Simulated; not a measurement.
# Co_B (−2) in a 54-atom cell of BP (F-43m), part 2 of 2

Aim: the structure, spin and electronic states of Co_B in BP (F-43m) with charge −2. The model is a cell of 54 host atoms with 1 B taken out and 1 Co put in.

Plane-wave PAW DFT, r2SCAN; relaxation and single points of a defect supercell at fixed charge in a uniform background.

So far: Set-up; Relaxation, r2SCAN.

## 3. Single point on the relaxed structure

Level of this step: plane-wave PAW DFT, r2SCAN; single point of a charged defect supercell on the structure relaxed with r2SCAN; PAW set soft_1.

This run also reports how far each state near the gap is spread, and the spin density at the nuclei.

qm2_M2.point/input.yaml reads:

```yaml
crystal:
  checkpoint: "../qm2_M2.relax.run"
  host: checkpoint
total_charge: -2
basis:
  ecutwfc: 500
  xc_grid: 2
hamiltonian:
  xc: r2scan
  pseudopotentials: { kind: paw, paw: { folder: soft_1 } }
kpoints:
  mp_grid: { grid: [2, 2, 2], shift: [0.5, 0.5, 0.5] }
magnetization:
  spin_polarized: true
  initial_magnetization: 2
  spin_locking: { lock_magnetization: hard }
scf:
  occupations: { method: fixed }
  max_iter: 80
output:
  forces: true
  eigenvalues: true
  charged_corrections:
    epsilon: 9.31
    static_epsilon: 9.42
    defect_position: [0.666667, 0.333333, 0.666667]
  eigenstates: { localisation: true }
  populations: true
  efg: {}
  band_densities: [{ bands: [v1, v1] }, { bands: [c1, c1] }]
  write_density: true
  write_potential: true
  volumetric_format: npy
checkpoint:
  read: "../qm2_M2.relax.run"
  write: "../qm2_M2.point.run"
  compress: false
  write_wavefunctions: false
  write_every: 100000
```

On the command line:

```bash
$ dft run input.yaml --threads 4 --pin off --max-ram 7536MiB --backend cpu --events-out ev --progress --plain --runs-dir out
```

Numbers of over 12 decimals in the logs are rounded to 6 here.

Log:

```text
[...]
crystal.checkpoint: the structure is that of <dir>, a `relax` run, at its step 6: its result, under r2scan at a charge of -2 e; 54 atoms read, 1 with a starting moment; crystal.structure_sha256 for this input is
[...]
Crystal: 54 atoms, lattice volume = 630.129 Å³
Basis set: ecut = 500 eV, 16049 PW (Γ), exchange–correlation on 144×144×144 points (8 copies of the dense FFT grid, shifted against one another)
Bands: 171, of which v1, the nominal top of the filled ones, is band 116 counted from 1 (115 counted from 0)
Symmetry: 1 space group operations
[...]
k-points: 4 of 8 (time reversal used)
[...]
Stability of the state it starts from, as read at its close in the collinear treatment: not read, because the mixer in use, unlike msr1, does not test its closes by its own steps (another_mixer); its run was given moments
Starting moments: Σ|m| = 2 μB on 1 of 54 sites; this step starts from the density that it was given
[...]
SCF iter   1: F=—  HF=-29701.922719 eV  |F-HF|=—  |Δ(HF+E_count)|=         —  Δρ=1.69e-6 (↑1.54e-6 ↓1.69e-6)  dr2=4.62e-8  dr2_τ=2.01e-10  dr2_m=2.11e-10  M=2.000 μB ∫|m|=2.289 μB  β_m=1.20  ethr=6.30e-11  ⟨swp⟩=3.4  Hψ=3237  notcnv=0
[...]
SCF iter   2: F=-29701.922719 eV  HF=-29701.922719 eV  |F-HF|=9.81e-9  |Δ(HF+E_count)|=   2.70e-8  Δρ=1.88e-6 (↑1.11e-6 ↓1.88e-6)  dr2=4.37e-8  dr2_τ=1.36e-10  dr2_m=2.39e-9  M=2.000 μB ∫|m|=2.289 μB  ethr=1.99e-11  ⟨swp⟩=9.6  Hψ=6845  notcnv=0
SCF 1 converged in 2 iterations: F = -29701.922719 eV  dr2 = 4.37e-8
[...]
this state was not tested for a lower state beside it, because the mixer in use, unlike msr1, does not test its closes by its own steps (another_mixer; see scf.mixing.algorithm and scf.lower_state_search)
SCF converged after 2 iterations
Magnetization: 2.0000 μB (117.0000 up, 115.0000 down)
Absolute magnetization: 2.2917 μB (∫|ρ↑−ρ↓|, with the PAW one-centre terms)
[...]
Per-site moments (μB) at R_I (Å): [(-0.000372344, 0.810750), (0.00709629, 0.796488), (-0.00109788, 0.811159), [... 51 left out ...]
Free energy (F): -29701.922719 eV
[...]
Internal energy: -29701.922719 eV  (E = F + TS)
E sigma→0 (E₀):  -29701.922719 eV
Fermi energy:    11.103532 (↑ 10.720388, ↓ 11.103532) eV
[...]
--- Forces (eV/Å), atoms counted from 1 ---
  atom   1  B      0.00196798    -0.00213656    -0.00060383
  atom   2  P      0.00098608    -0.00287128     0.00114154
  [... 19 atoms left out ...]
  atom  22  P      0.00133181     0.00165522     0.00369140
  [... 1 atom left out ...]
  atom  24  P     -0.00000304     0.00375858    -0.00019723
  [... 3 atoms left out ...]
  atom  28  P     -0.00159843     0.00170264     0.00176018
  atom  29  B      0.00204193     0.00108747     0.00019442
  [... 10 atoms left out ...]
  atom  40  P      0.00416184    -0.00587771    -0.00012484
  atom  41  B     -0.00156006     0.00102080    -0.00156642
  [... 1 atom left out ...]
  atom  43  B     -0.00083046     0.00049093     0.00107724
  [... 1 atom left out ...]
  atom  45  B      0.00052269    -0.00009768    -0.00083565
  [... 1 atom left out ...]
  atom  47  Co     0.00217340    -0.00205629    -0.00579873
  [... 5 atoms left out ...]
  atom  53  B      0.00132569     0.00132113     0.00191750
  [... 1 atom left out ...]
  max |Σ_I F_I| component: 3.13e-3 eV/Å
--- PAW observables at the nuclei: V_zz in 10²¹ V/m², potentials from the cell's mean, atoms counted from 1 ---
  [... 42 lines on atoms farther from the defect left out ...]
  atom  22  P  V_zz =    -7.196977   η = 0.0009   by run symmetry: allowed
            electrostatic potential = -1496.440500 V   contact ρ = 16084.030206 e/Å³   contact ρ_s (e/Å³): all electrons +0.289164, valence +0.270555
  [... 2 lines on atoms farther from the defect left out ...]
  atom  24  P  V_zz =    -7.470997   η = 0.0430   by run symmetry: allowed
[...]
atom  28  P  V_zz =    -7.476106   η = 0.0427   by run symmetry: allowed
[...]
atom  29  B  V_zz =    -0.398427   η = 0.5372   by run symmetry: allowed
[...]
atom  40  P  V_zz =    -7.485913   η = 0.0424   by run symmetry: allowed
[...]
atom  41  B  V_zz =    -0.397961   η = 0.5353   by run symmetry: allowed
[...]
atom  43  B  V_zz =    -0.300317   η = 0.7677   by run symmetry: allowed
[...]
atom  45  B  V_zz =    -0.397274   η = 0.5356   by run symmetry: allowed
[...]
atom  47  Co V_zz =    +2.766630   η = 0.0265   by run symmetry: allowed
[...]
atom  53  B  V_zz =    -0.299940   η = 0.7673   by run symmetry: allowed
[...]
--- Charged-cell corrections in eV (Makov–Payne, q = -2.000 e, ε = 9.310 of the electrons, 9.420 with the ions) ---
[...]
E_corr1          = +1.042146  (monopole, q²α_M/2εL)
  F Makov-Payne    = n/a  (the rows are of the electrons' constant alone; dft place-levels tells what screens the charge)
[...]
--- Band table (eV; the first three rows and the last of 8) ---
[...]
[... further k-points left out ...]
--- Löwdin populations: 54 sites ---
  site symbol       q [e]    m [muB]
     0      B      3.6530    -0.0017
     1      P      4.3086     0.0073
  [... 19 atoms left out ...]
    21      P      4.6309     0.1511
  [... 1 atom left out ...]
    23      P      4.6395     0.1405
  [... 3 atoms left out ...]
    27      P      4.6395     0.1403
    28      B      3.6777     0.0101
  [... 10 atoms left out ...]
    39      P      4.6398     0.1399
    40      B      3.6776     0.0101
  [... 1 atom left out ...]
    42      B      3.6793     0.0088
  [... 1 atom left out ...]
    44      B      3.6776     0.0101
  [... 1 atom left out ...]
    46     Co     16.5259     1.1940
  [... 5 atoms left out ...]
    52      B      3.6793     0.0088
  [... 1 atom left out ...]
  spilling = 0.009519 (of n_electrons = 232.000000)
--- Band densities, each state counted as filled ---
  window                                       electrons  max residual (eV)  cut levels
  bands: [v1, v1]                    1.000000 + 1.000000             1.1e-4           1
  bands: [c1, c1]                    1.000000 + 1.000000             2.2e-4           1
```

It took 69 s on 4 threads of Arm Neoverse V1, shared host; peak memory 3.1 GiB.

States next to the filling edge at the first k-point, on the run's own zero (eigenstates.tsv). The participation number counts the atoms that a state is spread over, of 54; bands count from 0.

| spin | band | energy (eV) | occupation | participation | largest share on | share |
| --- | --- | --- | --- | --- | --- | --- |
| down | 109 | 8.343 | 1.00 | 31.7 | Co47 | 0.12 |
| down | 110 | 8.960 | 1.00 | 39.3 | Co47 | 0.09 |
| down | 111 | 8.961 | 1.00 | 39.3 | Co47 | 0.10 |
| down | 112 | 9.155 | 1.00 | 2.0 | Co47 | 0.70 |
| down | 113 | 9.155 | 1.00 | 2.0 | Co47 | 0.70 |
| down | 114 | 11.104 | 1.00 | 18.0 | Co47 | 0.20 |
| down | 115 | 11.268 | 0.00 | 50.2 | P8 | 0.03 |
| down | 116 | 11.268 | 0.00 | 50.2 | P50 | 0.03 |
| down | 117 | 11.402 | 0.00 | 21.2 | Co47 | 0.18 |
| down | 118 | 11.475 | 0.00 | 16.6 | Co47 | 0.21 |
| down | 119 | 11.478 | 0.00 | 18.0 | Co47 | 0.20 |
| up | 111 | 8.572 | 1.00 | 2.6 | Co47 | 0.62 |
| up | 112 | 8.836 | 1.00 | 44.5 | Co47 | 0.05 |
| up | 113 | 8.837 | 1.00 | 44.5 | Co47 | 0.05 |
| up | 114 | 10.155 | 1.00 | 6.5 | Co47 | 0.34 |
| up | 115 | 10.718 | 1.00 | 7.3 | Co47 | 0.31 |
| up | 116 | 10.720 | 1.00 | 7.3 | Co47 | 0.31 |
| up | 117 | 11.259 | 0.00 | 51.3 | P48 | 0.03 |
| up | 118 | 11.259 | 0.00 | 51.3 | P48 | 0.03 |
| up | 119 | 11.264 | 0.00 | 49.7 | P14 | 0.03 |
| up | 120 | 11.527 | 0.00 | 45.5 | P36 | 0.03 |
| up | 121 | 11.527 | 0.00 | 45.5 | P52 | 0.03 |

Under r2SCAN at the first k-point of a 2×2×2 shifted mesh, the highest filled state is spin down, spread over 18 of 54 atoms, and the lowest empty one, 0.16 eV above it, is spin up, spread over 51 of 54 atoms.

Löwdin populations of the atoms near the centre, and their excess over far atoms of the same element, which can also hold differences between inequivalent host sites (the log counts sites from 0):

| atom | distance from the centre (Å) | electrons | excess |
| --- | --- | --- | --- |
| Co47 | 0.04 | 16.526 | - |
| P22 | 2.03 | 4.631 | 0.311 |
| P28 | 2.07 | 4.640 | 0.320 |
| P24 | 2.07 | 4.640 | 0.320 |
| P40 | 2.07 | 4.640 | 0.320 |
| B45 | 3.22 | 3.678 | 0.023 |
| B29 | 3.22 | 3.678 | 0.023 |
| B41 | 3.22 | 3.678 | 0.023 |

The largest moments in the atoms' spheres: Co47 1.11, P24 0.03, P28 0.03, P40 0.03, P22 0.03, B5 0.01 μB.

Contact couplings A = (2/3) μ0 ge μB gN μN ρs / (2S h), for each element's most abundant magnetic isotope:

| atom | isotope | distance from the centre (Å) | contact spin density (e/Å³) | A (MHz) |
| --- | --- | --- | --- | --- |
| P22 | 31P | 2.03 | 0.289 | 38.8 |
| P20 | 31P | 4.94 | 0.216 | 28.9 |
| P34 | 31P | 4.94 | 0.215 | 28.8 |
| P4 | 31P | 4.94 | 0.213 | 28.6 |
| Co47 | 59Co | 0.04 | -0.333 | -26.1 |
| P24 | 31P | 2.07 | 0.133 | 17.8 |
| P28 | 31P | 2.07 | 0.130 | 17.5 |
| P40 | 31P | 2.07 | 0.126 | 17.0 |
| P14 | 31P | 5.89 | -0.110 | -14.8 |
| P48 | 31P | 5.89 | -0.0843 | -11.3 |

Spin density in the ac plane at fractional y = 0.333, through the centre, with atoms of B and Co within 0.45 Å of it.

Ten even steps from '0' (0.0 e/Å³) to '9' (2.7 e/Å³), each cell a mean:
```
000000000000000000000000000
000000000000000000000000000
000000000000000000000000000
000000000000000000000000000
000000000000000000000000000
000000000000000000000000000
000000000000000013200000000
000000000000000016930000000
000000000000000002630000000
000000000000000000010000000
000000000000000000000000000
000000000000000000000000000
000000000000000000000000000
000000000000000000000000000
000000000000000000000000000
000000000000000000000000000
000000000000000000000000000
000000000000000000000000000
000000000000000000000000000
000000000000000000000000000
000000000000000000000000000
000000000000000000000000000
000000000000000000000000000
000000000000000000000000000
```
Columns run along a (9.6 Å), rows up along c (9.6 Å). Atoms in or near the plane, at fractional coordinates: B at (0.00, 0.00), B at (0.00, 0.33), B at (0.00, 0.67), B at (0.33, 0.00), B at (0.33, 0.33), B at (0.33, 0.66), B at (0.67, 0.00), B at (0.66, 0.33), Co at (0.67, 0.67).

Electrostatic potential energy in the ac plane at fractional y = 0.333, through the centre, with atoms of B and Co within 0.45 Å of it. With pseudopotentials it is smooth inside the atoms' cores, unlike the true potential.

Ten even steps from '_' (-33 eV) to '@' (12 eV), each cell a mean:
```
__..**%%########::__..**%%##**####::__..**%%########::
++==##%%**--==**##++++##%%**--==####**++##%%++--==**##
%%%%%%%%##--..==##%%@@@@@@##==--++%%@@@@@@%%**--..==##
@@@@@@@@%%**====##@@@@@@@@@@##****%%@@@@@@@@%%**====##
@@@@@@@@@@%%####%%@@@@@@@@@@@@%%%%%%@@@@@@@@@@%%####%%
%%@@@@@@@@@@%%####%%@@@@@@@@@@##====**%%@@@@@@@@%%####
--##@@@@@@@@%%==::--##@@@@@@@@**______==%%@@@@@@%%==::
__::##@@@@@@%%==____::%%@@@@@@##..______==@@@@@@%%==__
__..++%%######**::__..**%%%%##%%++______::##%%%%%%##--
++==**%%**--==**##++==##%%**==++##++::..--####++++**##
%%%%%%%%##--..==##%%%%%%%%**--::++%%%%##%%%%%%++--==##
%%@@@@@@%%**====##@@@@@@@@%%**==++%%@@@@@@@@@@##++==**
%%@@@@@@@@%%####%%@@@@@@@@@@%%####%%@@@@@@@@@@@@%%####
%%@@@@@@@@@@%%####%%@@@@@@@@@@%%####%%@@@@@@@@@@%%####
--##@@@@@@@@%%==..--##@@@@@@@@%%==::--##@@@@@@@@%%==::
__::##@@@@@@%%==____::##@@@@@@%%--____--%%@@@@@@%%==__
____++%%########::__..**%%######**::__..**%%########--
++==**##**--==**##++==##%%**--==**##++++##%%++--==**##
%%%%%%%%**--..==##%%%%%%%%**--..==##%%%%%%%%**--..==##
@@@@@@@@%%**====##@@@@@@@@%%**====##@@@@@@@@%%**====##
@@@@@@@@@@%%####%%@@@@@@@@@@%%####%%@@@@@@@@@@%%####%%
%%@@@@@@@@@@%%####%%@@@@@@@@@@%%####%%@@@@@@@@@@%%####
--##@@@@@@@@%%--..--##@@@@@@@@%%--..--##@@@@@@@@%%==..
__::##@@@@@@%%==____::%%@@%%%%%%==____::##@@@@@@%%==__
```
Columns run along a (9.6 Å; values clipped at the 3rd and 97th percentile), rows up along c (9.6 Å). Atoms in or near the plane, at fractional coordinates: B at (0.00, 0.00), B at (0.00, 0.33), B at (0.00, 0.67), B at (0.33, 0.00), B at (0.33, 0.33), B at (0.33, 0.66), B at (0.67, 0.00), B at (0.66, 0.33), Co at (0.67, 0.67).

Valence density in the ac plane at fractional y = 0.333, through the centre, with atoms of B and Co within 0.45 Å of it. It is the smooth field of the valence electrons, not physical close to the nuclei.

Values in e/Å³, 13 rows by 16 columns, each cell a mean:
```
 1  1  1  1  1  1  1  1  1  1  1  1  1  1  1  1
 0  0  0  1  1  0  0  0  1  1  0  0  0  1  1  1
 0  0  0  0  1  0  0  0  0  1  1  0  0  0  1  1
 1  0  0  0  1  1  0  0  0  2 12  4  0  0  0  1
 1  1  1  1  1  1  1  1  0  1 17 15  1  0  1  1
 0  0  1  1  1  1  0  1  1  1  1  1  1  1  1  1
 0  0  0  0  1  0  0  0  0  1  0  0  0  0  1  1
 0  0  0  0  1  1  0  0  0  1  1  0  0  0  0  1
 1  1  0  0  1  1  1  0  0  1  1  1  0  0  0  1
 1  1  1  1  1  1  1  1  1  1  1  1  1  1  1  1
 0  0  0  1  1  0  0  0  0  1  0  0  0  0  1  1
 0  0  0  0  1  0  0  0  0  1  1  0  0  0  0  1
 1  0  0  0  1  1  0  0  0  1  1  1  0  0  0  1
```
Columns run along a (9.6 Å), rows up along c (9.6 Å). Atoms in or near the plane, at fractional coordinates: B at (0.00, 0.00), B at (0.00, 0.33), B at (0.00, 0.67), B at (0.33, 0.00), B at (0.33, 0.33), B at (0.33, 0.66), B at (0.67, 0.00), B at (0.66, 0.33), Co at (0.67, 0.67).

From the caveats of place-levels on the r2SCAN run of this state at a 2×2×2 shifted mesh, each cut to its opening words:

- charge −2 (2 μB): it parts from the run that its charge is read beside by 2 carriers, of which the mean alone is read, by the spins about the atoms: that is narrow, but one of [...]
- charge −2 (2 μB): a band-filling correction moves a carrier to the host's band edge, which changes its energy by -0.629 eV
- charge −2 (2 μB): its alignment with the host at atomic sites is doubtful: the mean over the far sites moves by +0.2175 eV from their farther parts to their nearer, more than [...]
- charge −2 (2 μB): flagged: stability check not made

## 4. Outcome

```yaml
charge: −2
total_moment: 2.00 μB, locked in the input
energy_gained_in_the_first_finished_relaxation_of_this_state_as_set_up: 1.94 eV, from the randomly displaced start
largest_displacement_from_the_ideal_sites: 0.11 Å
neighbours_of_co47: P 2.06, P 2.06, P 2.06, P 2.07, B 3.19, B 3.19, B 3.19, B 3.23, B 3.23, B 3.23, B 3.23, B 3.23, B 3.23, B 3.25 Å
move_of_co47_off_its_site: 0.04 Å
highest_filled_state_at_the_first_k_point: spin down, spread over 18 of 54 atoms
lowest_empty_state_at_the_first_k_point: 0.16 eV above it, spin up, spread over 51 of 54 atoms
largest_moment_in_an_atom_s_sphere: 1.11 μB on Co47
```

**Reading.** At charge −2 the cell relaxes by 1.94 eV from its start (a figure that depends in part on that start) in its first finished relaxation; after the last one (r2SCAN) atoms stand up to 0.11 Å from the ideal sites; at the first k-point the highest filled state is spread over 18 of 54 atoms and the lowest empty one lies 0.16 eV above it. place-levels (r2SCAN) holds charge −2 at 2 μB (lowest) and 0 μB (0.26 eV over the lowest), and puts (−1/−2) at 1.41 eV (with band filling) above the valence top, with a gap of 1.41 eV. The energy fell by 1.943 eV from the randomly displaced start; against the sites as typed, P40 ends farthest off, by 0.11 Å, once the mean shift is taken out. Against a neutral run at the same places, place-levels reads the difference in charge as narrow (1.08 Å where it is widest against the cell, wide from 1.36 Å); the carrier so read can be that of either run. Under r2SCAN at a 2×2×2 shifted mesh, the place-levels run that reads this state adds a band-filling term of -0.63 eV, which it does where it finds carriers beyond a band edge of the host. Limits: r2SCAN makes the gap too small and tends to spread out bound carriers.

[Logs are printed without paths, hosts, clocks, repeated set-up lines and the standing remarks that a program may print on its own settings, such as how far it seeks lower states.]

[Hosts, paths, dates, database ids (printed as entryN), source tags and the programs' standing remarks are cut or masked in the printed files.]

[A defect's name tells the site on which it was built; relaxed atoms can leave that site.]

[For some hosts the program warned that the k-mesh of the response run may be too coarse for force constants and the static dielectric constant; such warnings are not shown here.]
